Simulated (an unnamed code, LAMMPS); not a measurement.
# Glassy 68GeO2-29SrO-3Gd2O3 (mol %) (105 atoms) in motion

Aim: follow glassy 68GeO2-29SrO-3Gd2O3 (mol %) (105 atoms) for a short time with forces from DFT, then look at structure and electrons in the last frame.

Method: Kohn-Sham DFT, PBE, PAW (set soft_2), plane waves, in the unnamed code.

### Step 1. Set-up

The cell holds 105 atoms: 26 Ge, 11 Sr, 2 Gd and 66 O. Cell: a = 11.136 Å, b = 11.136 Å, c = 11.136 Å, α = 90.0°, β = 90.0°, γ = 90.0°. 105 atoms (26 Ge, 11 Sr, 2 Gd, 66 O) placed at random at 5.08 g/cm³, melted at 4000 K for 10 ps at fixed volume with the Morse and Coulomb pair potential with partial charges (Pedone, Malavasi, Menziani, Cormack and Segre, J. Phys. Chem. B 110, 11780 (2006)). Quenched from 4000 K to 300 K at 20 K/ps and fixed volume, held 5 ps, then minimised at fixed cell.

What the set-up can't give: The quench rate of 20 K/ps is many orders above laboratory rates, so the cell is likely richer in defects and strain than a real sample. The network of bonds at the start is that of the classical potential that made the cell, and needn't be the one that DFT or experiment would give. Without a Hubbard term or exact exchange, open shells on Gd are likely too delocalised. Only the Γ point is sampled, in a cell whose shortest periodic width is 11 Å. No spin–orbit coupling is included, so levels derived from the heavy atoms are approximate.

### Step 2. The classical run that made the cell

A classical potential makes the cell.

This step: classical MD, Morse and Coulomb pair potential with partial charges (Pedone, Malavasi, Menziani, Cormack and Segre, J. Phys. Chem. B 110, 11780 (2006)) (LAMMPS 22 Jul 2025 - Update 4).

Input file in.lmp:

```
# melt-quench of Ge26Sr11Gd2O66
units metal
atom_style charge
boundary p p p
region box block 0 11.1363 0 11.1363 0 11.1363
create_box 4 box
mass 1 72.6300   # Ge
mass 2 87.6200   # Sr
mass 3 157.2500   # Gd
mass 4 15.9990   # O
create_atoms 1 random 26 600850 NULL overlap 1.5 maxtry 2000
create_atoms 2 random 11 600857 NULL overlap 1.5 maxtry 2000
create_atoms 3 random 2 600864 NULL overlap 1.5 maxtry 2000
create_atoms 4 random 66 600871 NULL overlap 1.5 maxtry 2000
pair_style hybrid/overlay pedone 5.5 coul/long 8.0
pair_coeff * * coul/long
pair_coeff 1 4 pedone 0.158118 2.294230 2.261313 5   # Ge-O
pair_coeff 2 4 pedone 0.019623 1.886000 3.328330 3   # Sr-O
pair_coeff 3 4 pedone 0.000132 2.013000 4.351589 3   # Gd-O
pair_coeff 4 4 pedone 0.042395 1.379316 3.618701 22   # O-O
set type 1 charge 2.4
set type 2 charge 1.2
set type 3 charge 1.8
set type 4 charge -1.2
kspace_style pppm 1.0e-4
neigh_modify delay 0 every 1 check yes
thermo_style custom step time temp pe press density
thermo_modify norm yes
timestep 0.002
thermo 100
min_style cg
minimize 1e-4 1e-4 200 2000
reset_timestep 0
velocity all create 4000 600851 mom yes dist gaussian
# [... 14 lines left out ...]
thermo 1250
fix md all nvt temp 300 300 0.2
run 2500 post no
unfix md
thermo 100
min_style cg
minimize 0 1e-3 2000 20000
write_dump all custom glass.dump id type xs ys zs modify sort id
```

Run with:

```console
> lmp -in in.lmp -log none -nocite
```

Numbers of over 12 decimals in the logs are rounded to 6 here.

The log of the run:

```text
LAMMPS (22 Jul 2025 - Update 4)
Created orthogonal box = (0 0 0) to (11.1363 11.1363 11.1363)
Created 26 atoms
Created 11 atoms
Created 2 atoms
Created 66 atoms
PPPM initialization ...
  G vector (1/distance) = 0.38025942
  grid = 12 12 12
  estimated relative force accuracy = 6.6685662e-05
   Step          Time           Temp          PotEng         Press         Density
         0   0              0             -0.31680074     1067126.4      5.0770301
        88   0.176          0             -14.015979      71833.043      5.0770301
Minimization stats:
  Stopping criterion = energy tolerance
  Energy initial, next-to-last, final =
    -0.316800743883858  -14.0147232413851  -14.0159789723018
  Force two-norm initial, final = 337.91229 2.5703431
  Iterations, force evaluations = 88 113
   Step          Time           Temp          PotEng         Press         Density
         0   0              4000          -14.015979      113419.73      5.0770301
       500   1              2113.4551     -13.771071      131943.07      5.0770301
      1000   2              1922.0577     -13.742194      133482.04      5.0770301
[... 3 lines left out ...]
      2499   4.998          3647.8143     -13.548247      117966.72      5.0770301
      3332   6.664          3643.3517     -13.498976      120352.08      5.0770301
      4165   8.33           4121.3499     -13.609743      142580.61      5.0770301
      4998   9.996          3914.2745     -13.393063      162775.99      5.0770301
      5831   11.662         3738.1816     -13.547614      170345.52      5.0770301
[... 1 line left out ...]
   Step          Time           Temp          PotEng         Press         Density
[... 12 lines left out ...]
   Step          Time           Temp          PotEng         Press         Density
[... 2 lines left out ...]
    100000   200            292.10566     -14.13199       52282.897      5.0770301
    101000   202            299.5205      -14.122522      59525.674      5.0770301
   Step          Time           Temp          PotEng         Press         Density
    101000   202            299.5205      -14.122522      59525.674      5.0770301
    101022   202.044        299.5205      -14.168944      49676.743      5.0770301
Minimization stats:
  Stopping criterion = linesearch alpha is zero
  Energy initial, next-to-last, final =
     -14.1225221039868  -14.1689437810723  -14.1689437810723
  Force two-norm initial, final = 14.70758 0.4492504
  Iterations, force evaluations = 22 75
```

### Step 3. Dynamics at 900 K

A Langevin thermostat couples each atom to a heat bath, at the price of damped dynamics. The time step is 1.0 fs.

Input file input.yaml:

```yaml
crystal:
  lattice:
    - [11.1363, 0.0, 0.0]
    - [0.0, 11.1363, 0.0]
    - [0.0, 0.0, 11.1363]
  atoms:
    - { symbol: Ge, position: [0.34183, 0.50521, 0.20756] }
    - { symbol: Ge, position: [0.25611, 0.30027, 0.08342] }
    - { symbol: Ge, position: [0.06312, 0.91011, 0.90202] }
    - { symbol: Ge, position: [0.71424, 0.79452, 0.96192] }
    - { symbol: Ge, position: [0.5073, 0.42923, 0.44408] }
    - { symbol: Ge, position: [0.33124, 0.01855, 0.01567] }
    - { symbol: Ge, position: [0.94007, 0.25472, 0.72857] }
    - { symbol: Ge, position: [0.61898, 0.85097, 0.34736] }
    - { symbol: Ge, position: [0.59359, 0.60286, 0.6689] }
    - { symbol: Ge, position: [0.3838, 0.74742, 0.79705] }
    - { symbol: Ge, position: [0.31314, 0.53335, 0.63763] }
    - { symbol: Ge, position: [0.8147, 0.75654, 0.55984] }
    - { symbol: Ge, position: [0.80329, 0.00121, 0.75618] }
    - { symbol: Ge, position: [0.78566, 0.15401, 0.40951] }
    - { symbol: Ge, position: [0.91562, 0.76208, 0.13474] }
    - { symbol: Ge, position: [0.16528, 0.3697, 0.83327] }
    - { symbol: Ge, position: [0.94086, 0.22086, 0.02415] }
    - { symbol: Ge, position: [0.04361, 0.11276, 0.52195] }
    - { symbol: Ge, position: [0.42858, 0.77324, 0.08584] }
    - { symbol: Ge, position: [0.58551, 0.12224, 0.91566] }
    - { symbol: Ge, position: [0.49961, 0.12253, 0.44397] }
    - { symbol: Ge, position: [0.24295, 0.13648, 0.29365] }
    - { symbol: Ge, position: [0.81949, 0.45229, 0.42401] }
    - { symbol: Ge, position: [0.76937, 0.02503, 0.1455] }
    - { symbol: Ge, position: [0.65919, 0.6034, 0.2188] }
    - { symbol: Ge, position: [0.13818, 0.87293, 0.26084] }
    - { symbol: Sr, position: [0.76234, 0.45135, 0.91935] }
    - { symbol: Sr, position: [0.9441, 0.61206, 0.75378] }
    - { symbol: Sr, position: [0.28036, 0.10403, 0.73118] }
    - { symbol: Sr, position: [0.36276, 0.72403, 0.40287] }
    - { symbol: Sr, position: [0.15908, 0.38153, 0.46254] }
    - { symbol: Sr, position: [0.16616, 0.65333, 0.99015] }
    - { symbol: Sr, position: [0.55583, 0.93034, 0.65227] }
    - { symbol: Sr, position: [0.46667, 0.46685, 0.94712] }
    - { symbol: Sr, position: [0.62316, 0.3057, 0.16476] }
    - { symbol: Sr, position: [0.65607, 0.2915, 0.66824] }
    - { symbol: Sr, position: [0.04745, 0.64797, 0.39276] }
    - { symbol: Gd, position: [0.02726, 0.44025, 0.17088], spin: -7.0 }
    - { symbol: Gd, position: [0.15106, 0.82578, 0.61096], spin: 7.0 }
    - { symbol: O, position: [0.68932, 0.94646, 0.25619] }
    - { symbol: O, position: [0.30847, 0.15107, 0.08854] }
    - { symbol: O, position: [0.33828, 0.85494, 0.69953] }
    - { symbol: O, position: [0.66076, 0.07695, 0.04227] }
    - { symbol: O, position: [0.08694, 0.2431, 0.79599] }
    - { symbol: O, position: [0.71645, 0.90008, 0.85368] }
    - { symbol: O, position: [0.72977, 0.67362, 0.66318] }
    - { symbol: O, position: [0.0019, 0.62903, 0.1436] }
    - { symbol: O, position: [0.71391, 0.78539, 0.44598] }
    - { symbol: O, position: [0.98816, 0.83457, 0.25846] }
    - { symbol: O, position: [0.32677, 0.60249, 0.78683] }
    - { symbol: O, position: [0.28329, 0.32622, 0.92164] }
    - { symbol: O, position: [0.7882, 0.68576, 0.19991] }
    - { symbol: O, position: [0.16927, 0.01797, 0.22907] }
    - { symbol: O, position: [0.8594, 0.12988, 0.67627] }
    - { symbol: O, position: [0.1021, 0.01779, 0.62448] }
    - { symbol: O, position: [0.86803, 0.39213, 0.71431] }
    - { symbol: O, position: [0.96001, 0.43214, 0.35477] }
    - { symbol: O, position: [0.92175, 0.08706, 0.43221] }
    - { symbol: O, position: [0.46237, 0.50739, 0.32033] }
    - { symbol: O, position: [0.21749, 0.46282, 0.09932] }
    - { symbol: O, position: [0.65904, 0.09703, 0.78224] }
    - { symbol: O, position: [0.0704, 0.47709, 0.88136] }
    - { symbol: O, position: [0.44906, 0.63142, 0.59679] }
    - { symbol: O, position: [0.24009, 0.78558, 0.18645] }
    - { symbol: O, position: [0.41157, 0.92647, 0.111] }
    - { symbol: O, position: [0.38777, 0.11359, 0.33807] }
    - { symbol: O, position: [0.39541, 0.62316, 0.11621] }
    - { symbol: O, position: [0.5846, 0.48754, 0.76833] }
    - { symbol: O, position: [0.78733, 0.90316, 0.63347] }
    - { symbol: O, position: [0.76319, 0.15623, 0.25682] }
    - { symbol: O, position: [0.61456, 0.4881, 0.53853] }
    - { symbol: O, position: [0.44744, 0.12833, 0.58813] }
    - { symbol: O, position: [0.10676, 0.79197, 0.81026] }
    - { symbol: O, position: [0.08937, 0.26486, 0.04624] }
    - { symbol: O, position: [0.57785, 0.77093, 0.02911] }
    - { symbol: O, position: [0.63127, 0.52261, 0.09335] }
    - { symbol: O, position: [0.44242, 0.05747, 0.90774] }
    - { symbol: O, position: [0.37857, 0.42875, 0.53286] }
    [... 21 atom lines left out ...]
    - { symbol: O, position: [0.02434, 0.83273, 0.02941] }
    - { symbol: O, position: [0.35498, 0.78418, 0.94266] }
    - { symbol: O, position: [0.58288, 0.27291, 0.93242] }
    - { symbol: O, position: [0.22407, 0.41644, 0.6991] }
    - { symbol: O, position: [0.20636, 0.62348, 0.57094] }
    - { symbol: O, position: [0.70918, 0.48967, 0.31658] }
magnetization:
  spin_polarized: true
kpoints:
  mp_grid: { grid: [1, 1, 1] }
hamiltonian:
  xc: pbe
scf:
  occupations: { method: fermi_dirac, width: 0.05 }
output:
  forces: true
md:
  timestep: 1.0
  n_steps: 61
  ensemble: nvt_langevin
  temperature: 900
  initial_velocities: maxwell_boltzmann
  seed: 5940
```

Run with:

```console
> dft run input.yaml --threads 8 --pin off --max-ram 15872MiB --backend cpu --events-out ev --progress --plain --runs-dir out
```

The log of the run:

```text
Warning: md: disabling space-group detection — thermal motion breaks the input geometry's symmetry, so no spatial operation reduces the k-mesh or symmetrises the density; time reversal is kept, so that k and −k are solved as one point where they differ and the mesh holds both, and exact exchange and, on two spinor components, a DFT+U term hold to it where the run has them: [...]
Engine: dft, aarch64-unknown-linux-gnu
Pseudopotentials: kind: paw
Pseudopotential: Ge, paw, valence charge 14, recommended cutoff 420 eV (normal), Ge.paw
Pseudopotential: Sr, paw, valence charge 10, recommended cutoff 420 eV (normal), Sr.paw
Pseudopotential: Gd, paw, valence charge 18, recommended cutoff 420 eV (normal), Gd.paw
Pseudopotential: O, paw, valence charge 6, recommended cutoff 420 eV (normal), O.paw
[... 5 lines on functional and potentials left out ...]
Crystal: 105 atoms, lattice volume = 1381.092 Å³
Basis set: ecut = 420 eV, 27081 PW (Γ), exchange–correlation on 150×150×150 points (8 copies of the dense FFT grid, shifted against one another)
Bands: 565, of which v1, the nominal top of the filled ones, is band 453 counted from 1 (452 counted from 0)
Symmetry: 1 space group operations
k-points: 1
[... 9 lines on functional and potentials left out ...]
Initial density: superposition of atomic densities (chi_scale 0.1, normalization cell, long waves 32 % of neutral atoms (reshape's long-wave potential 1.32 eV rms, cloud 2.62 Å wide))
Starting moments: Σ|m| = 14 μB on 2 of 105 sites
Initial wavefunctions: pseudopotential atomic-orbital guess
Functional: x = pbe(κ = 0.804, μ = 0.219515), c = pbe(β = 0.066725)
SCF iter   1: F=—  HF=-206939.167446 eV  |F-HF|=—  |Δ(HF+E_count)|=         —  Δρ=1.50e-1 (↑1.50e-1 ↓1.50e-1)  dr2=2.00e3  dr2_m=5.43e1  M=0.695 μB ∫|m|=2.418 μB  β_m=0.02  ethr=3.10e-3  ⟨swp⟩=7.0  Hψ=4958  notcnv=0  defer=132
Mixer restart at iter 1: flushing history
preconditioner: auto → Kerker (q_TF=auto, 2.543 Å⁻¹)  [metal: Δε(μ)=0.090 eV  Ē_g=18.212 eV  σ=0.050 eV  W_gap=0.41  n_scr=388 (ndim 8)  ℏωp=29.6 eV  f_vac=0.024  D(μ)=28.44/eV (n_scr^D=170)]
spin=Collinear: Kerker preconditioning applied to the charge; magnetization (m = ρ↑ − ρ↓) channel mixes plain (no charge-response kernel on spin).
SCF iter   2: F=—  HF=-206908.472441 eV  |F-HF|=—  |Δ(HF+E_count)|=    3.07e1  Δρ=1.43e-1 (↑1.43e-1 ↓1.43e-1)  dr2=1.80e3  dr2_m=5.19e1  M=0.022 μB ∫|m|=1.660 μB  β_m=0.02  ethr=3.10e-3  ⟨swp⟩=2.0  Hψ=2220  notcnv=0  defer=182
Mixer restart at iter 2: flushing history
SCF iter   3: F=—  HF=-206881.368107 eV  |F-HF|=—  |Δ(HF+E_count)|=    2.71e1  Δρ=1.37e-1 (↑1.37e-1 ↓1.37e-1)  dr2=1.68e3  dr2_m=4.86e1  M=0.014 μB ∫|m|=1.459 μB  β_m=0.03  ethr=3.10e-3  ⟨swp⟩=2.5  Hψ=1597  notcnv=0  defer=182
Mixer restart at iter 3: flushing history
SCF iter   4: F=—  HF=-206857.400806 eV  |F-HF|=—  |Δ(HF+E_count)|=    2.40e1  Δρ=1.30e-1 (↑1.30e-1 ↓1.30e-1)  dr2=1.56e3  dr2_m=4.48e1  M=0.001 μB ∫|m|=1.332 μB  β_m=0.03  ethr=3.10e-3  ⟨swp⟩=2.0  Hψ=1564  notcnv=0  defer=195
Mixer restart at iter 4: flushing history
SCF iter   5: F=—  HF=-206844.015818 eV  |F-HF|=—  |Δ(HF+E_count)|=    1.34e1  Δρ=6.75e-2 (↑6.75e-2 ↓5.50e-2)  dr2=2.01e2  dr2_m=2.68e1  M=-1.423 μB ∫|m|=12.610 μB  β_m=0.10  ethr=3.10e-3  ⟨swp⟩=3.0  Hψ=1124  notcnv=0  defer=195
Mixer restart at iter 5: flushing history
SCF iter   6: F=—  HF=-206842.178160 eV  |F-HF|=—  |Δ(HF+E_count)|=    1.84e0  Δρ=6.63e-2 (↑5.13e-2 ↓6.63e-2)  dr2=1.98e2  dr2_m=2.38e1  M=1.700 μB ∫|m|=12.590 μB  β_m=0.04  ethr=3.10e-3  ⟨swp⟩=2.0  Hψ=1307  notcnv=0  defer=188
Mixer restart at iter 6: flushing history
SCF iter   7: F=—  HF=-206841.458863 eV  |F-HF|=—  |Δ(HF+E_count)|=   7.19e-1  Δρ=5.77e-2 (↑5.31e-2 ↓5.77e-2)  dr2=1.75e2  dr2_m=2.12e1  M=0.456 μB ∫|m|=12.705 μB  β_m=0.18  ethr=3.10e-3  ⟨swp⟩=1.0  Hψ=942  notcnv=0  defer=188
Mixer restart at iter 7: flushing history
[...]
md step     3: t =     3.00 fs  T =   888.0 K  F+E_penalty+E_count = -206804.03292146 eV  E_kin = 12.052442 eV  (8 SCF iters)
md step     5: t =     5.00 fs  T =   906.3 K  F+E_penalty+E_count = -206803.98462027 eV  E_kin = 12.300876 eV  (6 SCF iters)
md step     7: t =     7.00 fs  T =   918.9 K  F+E_penalty+E_count = -206803.92140145 eV  E_kin = 12.472204 eV  (6 SCF iters)
md step     9: t =     9.00 fs  T =   959.5 K  F+E_penalty+E_count = -206803.93180439 eV  E_kin = 13.023246 eV  (6 SCF iters)
md step    11: t =    11.00 fs  T =   928.2 K  F+E_penalty+E_count = -206803.98680417 eV  E_kin = 12.597607 eV  (6 SCF iters)
md step    13: t =    13.00 fs  T =   944.1 K  F+E_penalty+E_count = -206803.99852072 eV  E_kin = 12.814036 eV  (6 SCF iters)
md step    15: t =    15.00 fs  T =   928.4 K  F+E_penalty+E_count = -206803.82518619 eV  E_kin = 12.600485 eV  (6 SCF iters)
md step    17: t =    17.00 fs  T =   906.2 K  F+E_penalty+E_count = -206803.39943269 eV  E_kin = 12.299640 eV  (6 SCF iters)
md step    19: t =    19.00 fs  T =   821.9 K  F+E_penalty+E_count = -206802.82312266 eV  E_kin = 11.155347 eV  (6 SCF iters)
md step    21: t =    21.00 fs  T =   758.3 K  F+E_penalty+E_count = -206802.17669459 eV  E_kin = 10.292524 eV  (6 SCF iters)
md step    23: t =    23.00 fs  T =   691.0 K  F+E_penalty+E_count = -206801.73784887 eV  E_kin = 9.378891 eV  (6 SCF iters)
md step    25: t =    25.00 fs  T =   653.5 K  F+E_penalty+E_count = -206801.59188151 eV  E_kin = 8.869271 eV  (6 SCF iters)
[...]
md step    53: t =    53.00 fs  T =   826.3 K  F+E_penalty+E_count = -206802.89249495 eV  E_kin = 11.214923 eV  (6 SCF iters)
md step    55: t =    55.00 fs  T =   838.9 K  F+E_penalty+E_count = -206802.70187231 eV  E_kin = 11.386219 eV  (6 SCF iters)
md step    57: t =    57.00 fs  T =   811.1 K  F+E_penalty+E_count = -206802.34452397 eV  E_kin = 11.008627 eV  (6 SCF iters)
md step    59: t =    59.00 fs  T =   805.4 K  F+E_penalty+E_count = -206801.84427522 eV  E_kin = 10.931544 eV  (6 SCF iters)
md step    61: t =    61.00 fs  T =   787.2 K  F+E_penalty+E_count = -206801.32907404 eV  E_kin = 10.683880 eV  (9 SCF iters)
SCF converged after 9 iterations
Magnetization: 0.0000 μB (453.0000 up, 453.0000 down)
Absolute magnetization: 14.0587 μB (∫|ρ↑−ρ↓|, with the PAW one-centre terms)
Spin contamination: 7.0149 ħ² per cell (⟨S²⟩ above its minimum at these occupations)
Per-site moments (μB) at R_I (Å): [(-8.674378961330658e-5, 0.735009), (-0.000172812, 0.751302), (6.520630472660564e-5, 0.710314), (-3.8412388547910295e-5, 0.723250), (6.150653269498851e-6, 0.736548), [...]
Free energy (F): -206801.329074 eV
Harris-Foulkes:  -206801.329074 eV  (|F-HF|=9.37e-9)
Internal energy: -206801.329069 eV  (E = F + TS)
E sigma→0 (E₀):  -206801.329072 eV
Entropy (-TS):   -0.000005 eV (-0.000 meV/atom)
Fermi energy:    8.512921 eV
--- Per-component energies (eV) ---
  E_band       = -5279.548203
  E_kinetic    = 18031.107836
  E_local      = -106161.967781  (includes V_loc(G=0)·N_el)
  E_nonlocal   = 17025.454264
  E_hartree    = 43710.512182
  E_xc         = -9205.385784
  E_vxc        = -10187.944632  (∫ρ·V_xc dr)
  E_paw        = -105651.399582  (= ΣΔE_a)
  E_vpaw       = -11407.382563  (= ΣTr[D̂ρ^β])
  E_aug_tail   = 0.167165  (compensation charges beyond the density's cutoff)
  E_ewald      = -64549.817371
  E_smearing   = -0.000005  (= −TS)
  E_closure    = -0.000000  (closes the sum)
  Σ components = -206801.329074   (vs F -206801.329074, Δ=0.00e0)
--- Forces (eV/Å), atoms counted from 1 ---
  atom   1  Ge    -2.31930905    -1.97902526     0.07304138
  atom   2  Ge    -0.32277761     0.05444474     1.01324969
  atom   3  Ge    -0.43167901     2.67625182    -0.42729467
  atom   4  Ge     0.37768935     0.98708058     1.82096343
  atom   5  Ge     0.48183227    -0.36490986     1.43672440
  atom   6  Ge    -1.20084484    -0.83786522    -0.68434046
  atom   7  Ge    -4.37973466     0.06049576    -0.67565474
  atom   8  Ge    -1.10236588    -2.47955971     1.11011169
  atom   9  Ge    -0.49992565    -1.39741034    -0.97774503
  atom  10  Ge    -0.65429966     2.65510360    -0.51519527
  atom  11  Ge     2.02240501    -0.04888829    -1.91124728
  atom  12  Ge     0.92466728    -1.19688193     1.55168340
  atom  13  Ge     2.71984851    -0.24416860     0.60331090
  atom  14  Ge    -1.28892202     0.45078082    -0.32091816
[...]
atom 104  O     -0.61066924    -0.51970891    -0.23593629
  atom 105  O     -1.11885474     0.40222795    -0.84484741
  max |Σ_I F_I| component: 1.34e-5 eV/Å
--- MD trajectory: 61 steps, t = 0.0 → 61.0 fs ---
  final state: T = 787.2 K   F+E_penalty+E_count = -206801.32907404 eV   E_kin = 10.683880 eV
```

The job ended after 20 min (8 threads of Arm Neoverse V2, shared host; peak memory 4.3 GiB).

The column dr2 measures how far the density is from self-consistency, as an energy; F and HF (Harris–Foulkes) agree once it is small.

The program notes that it switched symmetry off.

Rows from the run:

```csv
time (fs),T (K),potential (meV/atom)
0.0,891,0.0
4.0,899,-0.8
8.0,951,0.2
12.0,917,-0.6
16.0,908,2.8
20.0,787,13.8
24.0,655,22.0
28.0,679,20.1
33.0,746,15.7
37.0,763,16.1
41.0,794,18.2
45.0,810,16.5
49.0,816,11.5
53.0,826,9.9
57.0,811,15.1
61.0,787,24.8
```

Mean square displacement from the first frame to the last: Ge 0.030 Å², Sr 0.040 Å², Gd 0.060 Å², O 0.088 Å².

[end of part 1 of 3]

[Logs are printed without paths, hosts, clocks, repeated set-up lines and the standing remarks that a program may print on its own settings, such as how far it seeks lower states.]

[Hosts, paths, dates, database ids (printed as entryN), source tags and the programs' standing remarks are cut or masked in the printed files.]
